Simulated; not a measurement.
# TiI2 (model structure) sheet: optical absorption

A sheet has no bulk dielectric constant, so the results for TiI2 (model structure) are given per area. The cell was made here by substitution or stacking, whether or not such a phase is known.

Program: an electronic-structure code. Level of theory: DFT, PBE, plane-wave PAW, default files, scalar-relativistic, independent-particle optical response without local fields. Results are calculated unless marked as measured.

### 1. Starting point

The cell holds 3 atoms: 2 I and 1 Ti. Cell: a = 3.939 Å, b = 3.939 Å, c = 30.847 Å, α = 90.0°, β = 90.0°, γ = 120.0°. All Br replaced by I in a single layer of TiBr2. Vacuum lies along c. The height across the vacuum is the one that the program set for its solve, not the one typed.

### 2. Relaxation

Spectra hang on bond lengths, so the cell is first brought to its minimum.

This step: DFT, PBE, plane-wave PAW, default files, scalar-relativistic, relaxation.

The input, input.yaml:

```yaml
crystal:
  lattice:
    - [3.9392795, 0.0, 0.0]
    - [-1.96963975, 3.41151612, 0.0]
    - [0.0, 0.0, 19.246]
  atoms:
    - { symbol: I, position: [0.0, 0.0, 0.59153936] }
    - { symbol: I, position: [0.66666667, 0.33333333, 0.40846064] }
    - { symbol: Ti, position: [0.33333333, 0.66666667, 0.5] }
  periodic: [true, true, false]
kpoints:
  mp_grid: { grid: [7, 7, 1] }
scf:
  occupations: { method: fermi_dirac, width: 0.05 }
hamiltonian:
  xc: pbe
  pseudopotentials: { kind: paw }
output:
  forces: true
  stress: true
relax:
  f_tol: 0.02
  max_steps: 50
  cell: {}
```

Started as:

```sh
dft run input.yaml --threads 4 --pin off --max-ram 8192MiB --backend cpu --events-out ev --progress --plain --runs-dir out
```

Numbers of over 12 decimals in the logs are rounded to 6 here.

Log:

```text
Warning: crystal.periodic: the lattice vector that does not repeat stood 0.000° off the slab's normal, 19.246 Å along it as the deck builds it. The run solves the slab on a vector along the normal, 30.847 Å long, with every atom where it was (on the deck's vector they left 15.72 Å outside them, and the widest stretch free of ions among them is 1.76 Å). A fractional position that the run reports is one of the run's ce [...]
crystal.periodic: the lattice vector that does not repeat stood 0.000° off the slab's normal, 19.246 Å along it as the deck builds it. The run solves the slab on a vector along the normal, 30.847 Å long, with every atom where it was (on the deck's vector they left 15.72 Å outside them, and the widest stretch free of ions among them is 1.76 Å). A fractional position that the run reports is one of the run's cell, which [...]
Engine: dft, x86_64-unknown-linux-gnu
Pseudopotentials: kind: paw
Pseudopotential: I, paw, valence charge 17, recommended cutoff 420 eV (normal), I.paw
Pseudopotential: Ti, paw, valence charge 12, recommended cutoff 420 eV (normal), Ti.paw
Functional definition: PBE
  parameter kappa = 0.804
  parameter beta = 0.066725
  exchange = pbe_x(kappa = kappa, mu = beta*pi^2/3)
  correlation = pbe_c(beta = beta)
Crystal: 3 atoms, lattice volume = 414.551 Å³
Basis set: ecut = 420 eV, 8203 PW (Γ), exchange–correlation on 54×54×432 points (8 copies of the dense FFT grid, shifted against one another)
Bands: 28, of which v1, the nominal top of the filled ones, is band 23 counted from 1 (22 counted from 0)
Symmetry: 12 space group operations
Space group: P-3m1 (ITA 164), of the structure as read, at distance tolerance 7.5e-5 Å
k-points: 8 of 49
Non-local potential: I, projectors of the file, l = 0: 2, l = 1: 2, l = 2: 2, l = 3: 2
Non-local potential: Ti, projectors of the file, l = 0: 3, l = 1: 2, l = 2: 3, l = 3: 1
PAW form: soft (Blöchl's): semilocal exchange-correlation on the pseudo side does not see the compensation charge
PAW one-centre angular grid: I, 590 points (default); XC on 64 Gauss nodes
PAW one-centre angular grid: Ti, 590 points (default); XC on 64 Gauss nodes
Initial density: superposition of atomic densities (neutral atoms: chi_scale 0, normalization atom), corrected by the library's trained network
Initial wavefunctions: pseudopotential atomic-orbital guess
Functional: x = pbe(κ = 0.804, μ = 0.219515), c = pbe(β = 0.066725)
SCF iter   1: F=—  HF=-17527.300265 eV  |F-HF|=—  |Δ(HF+E_count)|=         —  Δρ=1.53e-3  dr2=4.10e-2  ethr=1.77e-3  ⟨swp⟩=14.2  Hψ=1494  notcnv=0
preconditioner: auto → LDOS  [metal: Δε(μ)=0.117 eV  Ē_g=7.353 eV  σ=0.050 eV  W_gap=0.47  n_scr=48 (ndim 8)  ℏωp=7.7 eV  f_vac=0.756  D(μ)=2.64/eV (n_scr^D=10)  β→1.0]
SCF iter   2: F=—  HF=-17527.297063 eV  |F-HF|=—  |Δ(HF+E_count)|=   3.20e-3  Δρ=1.31e-3  dr2=2.16e-2  ethr=8.91e-5  ⟨swp⟩=5.1  Hψ=647  notcnv=0
SCF iter   3: F=—  HF=-17527.292405 eV  |F-HF|=—  |Δ(HF+E_count)|=   4.66e-3  Δρ=4.25e-4  dr2=1.50e-3  ethr=4.69e-5  ⟨swp⟩=3.0  Hψ=486  notcnv=0
SCF iter   4: F=—  HF=-17527.292115 eV  |F-HF|=—  |Δ(HF+E_count)|=   2.90e-4  Δρ=9.08e-5  dr2=4.32e-5  ethr=3.26e-6  ⟨swp⟩=3.5  Hψ=533  notcnv=0
SCF iter   5: F=—  HF=-17527.292203 eV  |F-HF|=—  |Δ(HF+E_count)|=   8.82e-5  Δρ=3.33e-5  dr2=6.21e-6  ethr=9.39e-8  ⟨swp⟩=2.9  Hψ=334  notcnv=0
SCF iter   6: F=—  HF=-17527.292207 eV  |F-HF|=—  |Δ(HF+E_count)|=   3.97e-6  Δρ=1.15e-5  dr2=3.94e-7  ethr=1.35e-8  ⟨swp⟩=2.6  Hψ=333  notcnv=0
SCF iter   7: F=-17527.292207 eV  HF=-17527.292207 eV  |F-HF|=5.46e-8  |Δ(HF+E_count)|=   2.50e-7  Δρ=3.03e-6  dr2=2.14e-8  ethr=2.17e-10  ⟨swp⟩=7.5  Hψ=1033  notcnv=0
SCF 1 converged in 7 iterations: F = -17527.292207 eV  dr2 = 2.14e-8
  greatest PAW one-centre occupation: 0.999 electrons in one spin orbital (limit 2), on the I atom at site 1 (counted from 0), in its partial waves of l = 2
relax step   1: F+E_penalty+E_count = -17527.29220726 eV  Δ(F+E_penalty+E_count) = +0.000e0 eV  max|allowed force component| = 2.176e-1 eV/Å  Δτ_max = 0.0000 Å  P = -1.401 N/m  Ω = 414.551 Å³  fix = [c, alpha, beta]  reactions: c +0.000 N/m  (7 SCF iters, dr2 threshold 1.00e-7 eV, accepted)
Crystal: 3 atoms, lattice volume = 405.671 Å³
Basis set: ecut = 420 eV, 8035 PW (Γ), exchange–correlation on 54×54×432 points (8 copies of the dense FFT grid, shifted against one another)
Initial density: handed on by an earlier stage of this run
Initial wavefunctions: those handed on with the density
iter 1 solved again at ethr=8.59e-5 eV; its pass at ethr=3.10e-3 eV (dr2=3.95e-2 eV) is discarded
SCF iter   1: F=—  HF=-17527.316679 eV  |F-HF|=—  |Δ(HF+E_count)|=         —  Δρ=1.86e-3  dr2=4.00e-2  ethr=8.59e-5  ⟨swp⟩=2.1  Hψ=1578  notcnv=0
preconditioner: auto → LDOS  [metal: Δε(μ)=0.108 eV  Ē_g=7.496 eV  σ=0.050 eV  W_gap=0.43  n_scr=36 (ndim 8)  ℏωp=7.8 eV  f_vac=0.760  D(μ)=2.45/eV (n_scr^D=10)  β→1.0]
SCF iter   2: F=—  HF=-17527.312588 eV  |F-HF|=—  |Δ(HF+E_count)|=   4.09e-3  Δρ=1.09e-3  dr2=9.30e-3  ethr=8.59e-5  ⟨swp⟩=3.2  Hψ=398  notcnv=0
SCF iter   3: F=—  HF=-17527.310992 eV  |F-HF|=—  |Δ(HF+E_count)|=   1.60e-3  Δρ=4.28e-4  dr2=1.87e-3  ethr=2.02e-5  ⟨swp⟩=3.0  Hψ=519  notcnv=0
SCF iter   4: F=—  HF=-17527.310705 eV  |F-HF|=—  |Δ(HF+E_count)|=   2.87e-4  Δρ=1.36e-4  dr2=1.46e-4  ethr=4.06e-6  ⟨swp⟩=3.8  Hψ=494  notcnv=0
SCF iter   5: F=—  HF=-17527.310789 eV  |F-HF|=—  |Δ(HF+E_count)|=   8.41e-5  Δρ=5.74e-5  dr2=1.16e-5  ethr=3.18e-7  ⟨swp⟩=2.6  Hψ=273  notcnv=0
SCF iter   6: F=—  HF=-17527.310793 eV  |F-HF|=—  |Δ(HF+E_count)|=   4.46e-6  Δρ=1.13e-5  dr2=3.83e-7  ethr=2.52e-8  ⟨swp⟩=3.0  Hψ=360  notcnv=0
SCF iter   7: F=-17527.310794 eV  HF=-17527.310794 eV  |F-HF|=7.91e-8  |Δ(HF+E_count)|=   5.82e-7  Δρ=3.03e-6  dr2=2.18e-8  ethr=6.52e-10  ⟨swp⟩=7.0  Hψ=953  notcnv=0
SCF 2 converged in 7 iterations: F = -17527.310794 eV  dr2 = 2.18e-8
relax step   2: F+E_penalty+E_count = -17527.31079396 eV  Δ(F+E_penalty+E_count) = -1.859e-2 eV  max|allowed force component| = 1.532e-1 eV/Å  Δτ_max = 0.0428 Å  P = -0.245 N/m  Ω = 405.671 Å³  energy of the carried Pulay correction = +2.112e-4 eV  fix = [c, alpha, beta]  reactions: c -0.000 N/m  (7 SCF iters, dr2 threshold 3.00e-7 eV, accepted)
Crystal: 3 atoms, lattice volume = 398.818 Å³
Basis set: ecut = 420 eV, 7879 PW (Γ), exchange–correlation on 54×54×432 points (8 copies of the dense FFT grid, shifted against one another)
iter 1 solved again at ethr=2.64e-6 eV; its pass at ethr=3.10e-3 eV (dr2=1.21e-3 eV) is discarded
SCF iter   1: F=—  HF=-17527.319953 eV  |F-HF|=—  |Δ(HF+E_count)|=         —  Δρ=8.71e-4  dr2=1.34e-3  ethr=2.64e-6  ⟨swp⟩=3.1  Hψ=1778  notcnv=0
preconditioner: auto → LDOS  [insulator: Δε(μ)=0.154 eV  Ē_g=7.563 eV  σ=0.050 eV  W_gap=0.53  n_scr=36 (ndim 8)  ℏωp=7.9 eV  f_vac=0.757  D(μ)=2.21/eV (n_scr^D=8)  ε∞_Penn≈2.1  β→1.0]
SCF iter   2: F=—  HF=-17527.319923 eV  |F-HF|=—  |Δ(HF+E_count)|=   2.97e-5  Δρ=1.47e-4  dr2=2.45e-4  ethr=2.64e-6  ⟨swp⟩=2.5  Hψ=333  notcnv=0
SCF iter   3: F=—  HF=-17527.320023 eV  |F-HF|=—  |Δ(HF+E_count)|=   1.00e-4  Δρ=1.31e-4  dr2=1.55e-4  ethr=5.32e-7  ⟨swp⟩=3.0  Hψ=454  notcnv=0
SCF iter   4: F=—  HF=-17527.319986 eV  |F-HF|=—  |Δ(HF+E_count)|=   3.70e-5  Δρ=3.29e-5  dr2=6.05e-6  ethr=3.37e-7  ⟨swp⟩=3.0  Hψ=448  notcnv=0
SCF iter   5: F=—  HF=-17527.319989 eV  |F-HF|=—  |Δ(HF+E_count)|=   2.51e-6  Δρ=1.11e-5  dr2=5.85e-7  ethr=1.32e-8  ⟨swp⟩=3.1  Hψ=485  notcnv=0
SCF iter   6: F=-17527.319989 eV  HF=-17527.319989 eV  |F-HF|=5.32e-8  |Δ(HF+E_count)|=   5.88e-7  Δρ=2.33e-6  dr2=2.04e-8  ethr=6.52e-10  ⟨swp⟩=7.2  Hψ=930  notcnv=0
SCF 3 converged in 6 iterations: F = -17527.319989 eV  dr2 = 2.04e-8
relax step   3: F+E_penalty+E_count = -17527.31998937 eV  Δ(F+E_penalty+E_count) = -9.195e-3 eV  max|allowed force component| = 3.026e-2 eV/Å  Δτ_max = 0.0338 Å  P = -0.160 N/m  Ω = 398.818 Å³  energy of the carried Pulay correction = +3.773e-4 eV  fix = [c, alpha, beta]  reactions: c -0.000 N/m  (6 SCF iters, dr2 threshold 3.00e-7 eV, accepted)
[...]
relax step   4: F+E_penalty+E_count = -17527.32112534 eV  Δ(F+E_penalty+E_count) = -1.136e-3 eV  max|allowed force component| = 1.287e-4 eV/Å  Δτ_max = 0.0119 Å  P = -0.043 N/m  Ω = 395.476 Å³  energy of the carried Pulay correction = +4.594e-4 eV  fix = [c, alpha, beta]  reactions: c -0.000 N/m  (6 SCF iters, dr2 threshold 5.72e-8 eV, accepted)
Initial wavefunctions: pseudopotential atomic-orbital guess (no wavefunctions were taken with the density)
iter 1 solved again at ethr=2.10e-7 eV; its pass at ethr=3.10e-3 eV (dr2=9.66e-5 eV) is discarded
SCF iter   1: F=—  HF=-17527.320542 eV  |F-HF|=—  |Δ(HF+E_count)|=         —  Δρ=1.91e-5  dr2=2.31e-7  ethr=2.10e-7  ⟨swp⟩=6.0  Hψ=2384  notcnv=0
preconditioner: auto → LDOS  [insulator: Δε(μ)=0.147 eV  Ē_g=7.552 eV  σ=0.050 eV  W_gap=0.52  n_scr=36 (ndim 8)  ℏωp=7.9 eV  f_vac=0.756  D(μ)=2.18/eV (n_scr^D=8)  ε∞_Penn≈2.1  β→1.0]
SCF iter   2: F=—  HF=-17527.320613 eV  |F-HF|=—  |Δ(HF+E_count)|=   7.09e-5  Δρ=6.90e-6  dr2=1.46e-7  ethr=5.03e-10  ⟨swp⟩=4.1  Hψ=556  notcnv=0
SCF iter   3: F=—  HF=-17527.320613 eV  |F-HF|=—  |Δ(HF+E_count)|=   8.42e-8  Δρ=2.10e-6  dr2=9.46e-9  ethr=3.17e-10  ⟨swp⟩=2.9  Hψ=425  notcnv=0
SCF iter   4: F=—  HF=-17527.320613 eV  |F-HF|=—  |Δ(HF+E_count)|=   2.61e-8  Δρ=6.50e-7  dr2=1.94e-9  ethr=2.06e-11  ⟨swp⟩=3.0  Hψ=511  notcnv=0
SCF iter   5: F=—  HF=-17527.320613 eV  |F-HF|=—  |Δ(HF+E_count)|=   8.60e-9  Δρ=2.93e-7  dr2=3.46e-10  ethr=4.21e-12  ⟨swp⟩=3.4  Hψ=480  notcnv=0
SCF iter   6: F=—  HF=-17527.320613 eV  |F-HF|=—  |Δ(HF+E_count)|=   1.38e-9  Δρ=9.03e-8  dr2=4.95e-11  ethr=1.00e-12  ⟨swp⟩=3.8  Hψ=485  notcnv=0
SCF iter   7: F=-17527.320613 eV  HF=-17527.320613 eV  |F-HF|=7.28e-12  |Δ(HF+E_count)|=   1.06e-9  Δρ=2.42e-8  dr2=2.34e-12  ethr=1.00e-12  ⟨swp⟩=9.0  Hψ=1288  notcnv=0
SCF 5 converged in 7 iterations: F = -17527.320613 eV  dr2 = 2.34e-12
relax step   5: F+E_penalty+E_count = -17527.32061279 eV  Δ(F+E_penalty+E_count) = +5.126e-4 eV  max|allowed force component| = 2.319e-4 eV/Å  Δτ_max = 0.0000 Å  P = -0.041 N/m  Ω = 395.476 Å³  fix = [c, alpha, beta]  reactions: c -0.000 N/m  stress off target by 4.08e-2 N/m on what of the cell is left free  SCF on the basis re-selected at this cell (its energy is not comparable with the rows above)  (7 SCF iters)
basis re-selected at this cell: Δ(F+E_penalty+E_count) = +5.126e-4 eV, ΔP = +0.003 N/m vs the last step (what re-selecting the basis moved, of the pressure what is left beyond the Pulay correction that the steps carried, after the strain that the cell walked since its last selection, with what the two solves' SCF thresholds leave and, on support functions, any second-order correction that the steps lacked; it is no m [...]
SCF converged after 7 iterations
Free energy (F): -17527.320613 eV
Harris-Foulkes:  -17527.320613 eV  (|F-HF|=7.28e-12)
Internal energy: -17527.301399 eV  (E = F + TS)
E sigma→0 (E₀):  -17527.311006 eV
Entropy (-TS):   -0.019214 eV (-6.405 meV/atom)
Fermi energy:    -3.523264 eV
--- Per-component energies (eV) ---
  E_band       = -1521.042581
  E_kinetic    = 649.904592
  E_local      = -92233.644574  (includes V_loc(G=0)·N_el)
  E_nonlocal   = -170.349354
  E_hartree    = 45808.812381
  E_xc         = -352.953015
  E_vxc        = -378.399751  (∫ρ·V_xc dr)
  E_paw        = -10681.668399  (= ΣΔE_a)
  E_vpaw       = -1006.178374  (= ΣTr[D̂ρ^β])
  E_aug_tail   = 0.000108  (compensation charges beyond the density's cutoff)
  E_ewald      = 39452.596862
  E_smearing   = -0.019214  (= −TS)
  E_closure    = -0.000000  (closes the sum)
  Σ components = -17527.320613   (vs F -17527.320613, Δ=0.00e0)
--- Forces (eV/Å), atoms counted from 1 ---
  atom   1  I     -0.00000000     0.00000000     0.00023194
  atom   2  I     -0.00000000    -0.00000000    -0.00023194
  atom   3  Ti     0.00000000     0.00000000     0.00000000
  max |Σ_I F_I| component: 1.73e-18 eV/Å
--- 2D stress c σ (N/m, compression-positive) ---
       -0.040756      -0.000000       0.000000
       -0.000000      -0.040756      -0.000000
        0.000000      -0.000000      -0.000000
  P = ½ c Tr σ = -0.0408 N/m
--- Relaxed structure (4 steps of the walk, 4 accepted, 1 SCFs on fresh bases) ---
  F+E_penalty+E_count = -17527.32061279 eV   max|allowed force component| = 2.319e-4 eV/Å   (the final SCF, on the basis selected at the relaxed cell)
  cell:  # Å, volume = 395.4761 Å³
    - [3.847582, 0, 0]
    - [-1.923791, 3.332104, 0]
    - [0, 0, 30.84706609024]
  atoms:
    - { symbol: I, position: [0, 0, 0.369164] }
    - { symbol: I, position: [0.666667, 0.333333, 0.254753] }
    - { symbol: Ti, position: [0.333333, 0.666667, 0.311958] }
```

Wall time 3.8 s (4 threads of AMD EPYC 9R45, shared host); peak memory 0.79 GiB.

With the open boundary the program solves in a cell lengthened to 30.8 Å along the normal; volumes below are of that cell.

The steps of the relaxation:

| step | energy less that of the first step (eV) | largest force component (eV/Å) | volume (Å³) |
| --- | --- | --- | --- |
| 1 | 0.0000 | 0.2176 | 414.55 |
| 2 | -0.0186 | 0.1532 | 405.67 |
| 3 | -0.0278 | 0.0303 | 398.82 |
| 4 | -0.0289 | 0.0001 | 395.48 |
| 5* | -0.0284 | 0.0002 | 395.48 |

Relaxation steps marked * repeat the geometry before them on a plane-wave basis chosen anew for their cell, so energy and pressure can jump there.

The run keeps the 12 symmetry operations that it works with, so distortions that break them were not tested.

| cell as run | before | after | change |
| --- | --- | --- | --- |
| a (Å) | 3.939 | 3.848 | -2.3 % |
| b (Å) | 3.939 | 3.848 | -2.3 % |

Final coordinates:

```cif
data_structure
_symmetry_space_group_name_H-M 'P 1'
_symmetry_Int_Tables_number 1
_cell_length_a 3.8476
_cell_length_b 3.8476
_cell_length_c 30.8471
_cell_angle_alpha 90.000
_cell_angle_beta 90.000
_cell_angle_gamma 120.000
_cell_volume 395.48
loop_
_atom_site_label
_atom_site_type_symbol
_atom_site_fract_x
_atom_site_fract_y
_atom_site_fract_z
_atom_site_occupancy
I1 I 0.00000 0.00000 0.36916 1
I2 I 0.66667 0.33333 0.25475 1
Ti3 Ti 0.33333 0.66667 0.31196 1
```

The relaxation ends with a largest force component of 2.3e-4 eV/Å.

### 3. Ground state and bands

First the ground state: is it a metal or has it a gap?

This step: DFT, PBE, plane-wave PAW, default files, scalar-relativistic, ground state.

The cell differs from the one that the last finished run ended in (c 30.847 → 18.530 Å).

The input, input.yaml:

```yaml
crystal:
  lattice:
    - [3.8475819738, 0.0, 0.0]
    - [-1.9237909869, 3.3321037324, 0.0]
    - [0.0, 0.0, 18.53]
  atoms:
    - { symbol: I, position: [0.0, 0.0, 0.5952303981] }
    - { symbol: I, position: [0.6666666667, 0.3333333333, 0.4047696019] }
    - { symbol: Ti, position: [0.3333333333, 0.6666666667, 0.5] }
kpoints:
  mp_grid: { grid: [7, 7, 1] }
  band_path:
    path:
      - [0.0, 0.0, 0.0]
      - [0.5, 0.0, 0.0]
      - [0.33333333, 0.33333333, 0.0]
      - [0.0, 0.0, 0.0]
    npoints: 20
scf:
  occupations: { method: fermi_dirac, width: 0.05 }
  n_extra_bands: 7
hamiltonian:
  xc: pbe
  pseudopotentials: { kind: paw }
output:
  forces: true
  stress: true
  populations: true
  write_bands: true
  write_density: true
  write_potential: true
  elf: true
  volumetric_format: npy
```

Log:

```text
[...]
Crystal: 3 atoms, lattice volume = 237.565 Å³
Basis set: ecut = 420 eV, 4645 PW (Γ), exchange–correlation on 54×54×250 points (8 copies of the dense FFT grid, shifted against one another)
Bands: 30, of which v1, the nominal top of the filled ones, is band 23 counted from 1 (22 counted from 0)
Symmetry: 12 space group operations
[...]
k-points: 8 of 49
[...]
SCF iter   1: F=—  HF=-17527.327213 eV  |F-HF|=—  |Δ(HF+E_count)|=         —  Δρ=1.86e-3  dr2=4.13e-2  ethr=1.77e-3  ⟨swp⟩=10.5  Hψ=1388  notcnv=0
[...]
SCF iter   7: F=-17527.320610 eV  HF=-17527.320610 eV  |F-HF|=2.15e-8  |Δ(HF+E_count)|=   2.16e-7  Δρ=3.33e-6  dr2=1.75e-8  ethr=2.17e-10  ⟨swp⟩=15.1  Hψ=1825  notcnv=0
SCF 1 converged in 7 iterations: F = -17527.320610 eV  dr2 = 1.75e-8
[...]
NSCF: frozen V_eff on 61 k-points
WARN: The output density's exchange-correlation potential varies sharply where the density is thin. Do not read a vacuum level from v_tot or v_xc, or from such a field of the output density. On a cell that repeats whose density bears no net charge and no dipole along the vacuum's axis use v_es (v_loc + v_h of the components); under efield.dipole_correction with no amplitude use v_es + v_field, which holds any externa [...]
SCF converged after 7 iterations
Free energy (F): -17527.320610 eV
[...]
Internal energy: -17527.301396 eV  (E = F + TS)
E sigma→0 (E₀):  -17527.311003 eV
Entropy (-TS):   -0.019214 eV (-6.405 meV/atom)
Fermi energy:    1.599770 eV
[...]
--- Forces (eV/Å), atoms counted from 1 ---
  atom   1  I      0.00000000     0.00000000     0.00020773
  atom   2  I     -0.00000000    -0.00000000    -0.00020773
  atom   3  Ti    -0.00000000     0.00000000     0.00000000
  max |Σ_I F_I| component: 2.31e-18 eV/Å
--- Stress (GPa, compression-positive) ---
       -0.021980       0.000000       0.000000
        0.000000      -0.021980       0.000000
        0.000000       0.000000       0.000443
  P = ⅓ Tr σ = -0.0145 GPa (-0.145 kbar)
--- Band table (eV; the first three rows and the last of 8) ---
  k-point 0: bands = [... 19 lower, -1.7180, -0.4980, -0.4980, 1.3883, 1.4745, 1.4745, 3.0223, 3.0223, ... 3 higher]
  k-point 1: bands = [... 19 lower, -1.7674, -1.6284, -0.8579, 1.3089, 1.7282, 1.7469, 2.6591, 2.9648, ... 3 higher]
  k-point 2: bands = [... 19 lower, -2.0797, -1.9151, -1.4008, 0.9764, 2.0678, 2.0986, 2.8379, 3.0143, ... 3 higher]
  k-point 7: bands = [... 19 lower, -2.9632, -2.6701, -2.4689, 1.8290, 1.8320, 2.3026, 2.7642, 3.2749, ... 3 higher]
--- Löwdin populations: 3 sites ---
  site symbol       q [e]
     0      I     17.1061
     1      I     17.1061
     2     Ti     11.5613
  spilling = 0.004923 (of n_electrons = 46.000000)
```

Elapsed: 1.2 s, on 4 threads; peak memory 0.67 GiB; 4.1 s of CPU time.

Numbers from this step:

```
free energy         : -17527.3206 eV
Fermi energy        : 1.600 eV
electrons           : 46
symmetry operations : 12
gap on the path     : 0 eV
```

There are states at the Fermi level within the smearing, so the occupations stay smeared and the carriers get a Drude term.

Electronic bands along the path, in eV, zero at the Fermi level; # counts the bands kept:

| point | #4 | #5 | #6 | #7 | #8 | #9 | #10 | #11 |
| --- | --- | --- | --- | --- | --- | --- | --- | --- |
| Γ | -3.32 | -2.10 | -2.10 | -0.21 | -0.12 | -0.12 | 1.42 | 1.42 |
| halfway | -3.60 | -3.47 | -2.88 | -0.54 | 0.40 | 0.41 | 1.12 | 1.39 |
| M | -4.18 | -3.71 | -3.32 | -0.89 | 0.66 | 0.89 | 1.54 | 1.84 |
| halfway | -4.20 | -4.18 | -4.10 | -0.33 | 0.61 | 0.76 | 1.23 | 1.76 |
| K | -4.79 | -4.15 | -4.15 | 0.39 | 0.39 | 0.43 | 1.41 | 1.41 |
| halfway | -3.75 | -3.69 | -3.35 | -0.13 | -0.01 | 0.68 | 1.03 | 1.43 |
| Γ | -3.32 | -2.10 | -2.10 | -0.21 | -0.12 | -0.12 | 1.42 | 1.42 |

Valence density in the ca plane at fractional y = 0.000, with atoms of I within 0.2 Å of it. It is the smooth field of the valence electrons, not physical close to the nuclei.

Ten steps, logarithmic in the rise over the least value, from '0' (0 e/Å³) to '9' (17 e/Å³), each cell a mean:
```
00000000000000000000001248973200000000000000
00000000000000000111001234542100000000000000
00000000000000001121111122221000000000000000
00000000000000011222111111110000000000000000
00000000000000012232211111000000000000000000
00000000000000001222111111110000000000000000
00000000000000001111111123332100000000000000
00000000000000000000001236763100000000000000
00000000000000000000001248984200000000000000
```
Atoms in or near the plane, at fractional coordinates: I at (0.60, 0.00).

Electrostatic potential energy in the ca plane at fractional y = 0.000, with atoms of I within 0.2 Å of it. With pseudopotentials it is smooth inside the atoms' cores, unlike the true potential.

Ten even steps from '0' (-13 eV) to '9' (5 eV), each cell a mean:
```
99999999999999999999998504830699999999999999
99999999999999999888888620003899999999999999
99999999999999998777777764357999999999999999
99999999999999987446655678889999999999999999
99999999999999986335654678999999999999999999
99999999999999987556766677778999999999999999
99999999999999998888877751126899999999999999
99999999999999999999988600301799999999999999
99999999999999999999998406950699999999999999
```
Atoms in or near the plane, at fractional coordinates: I at (0.60, 0.00).

(Part 1 of 2 ends here.)

[Logs are printed without paths, hosts, clocks, repeated set-up lines and the standing remarks that a program may print on its own settings, such as how far it seeks lower states.]

[Hosts, paths, dates, database ids (printed as entryN), source tags and the programs' standing remarks are cut or masked in the printed files.]
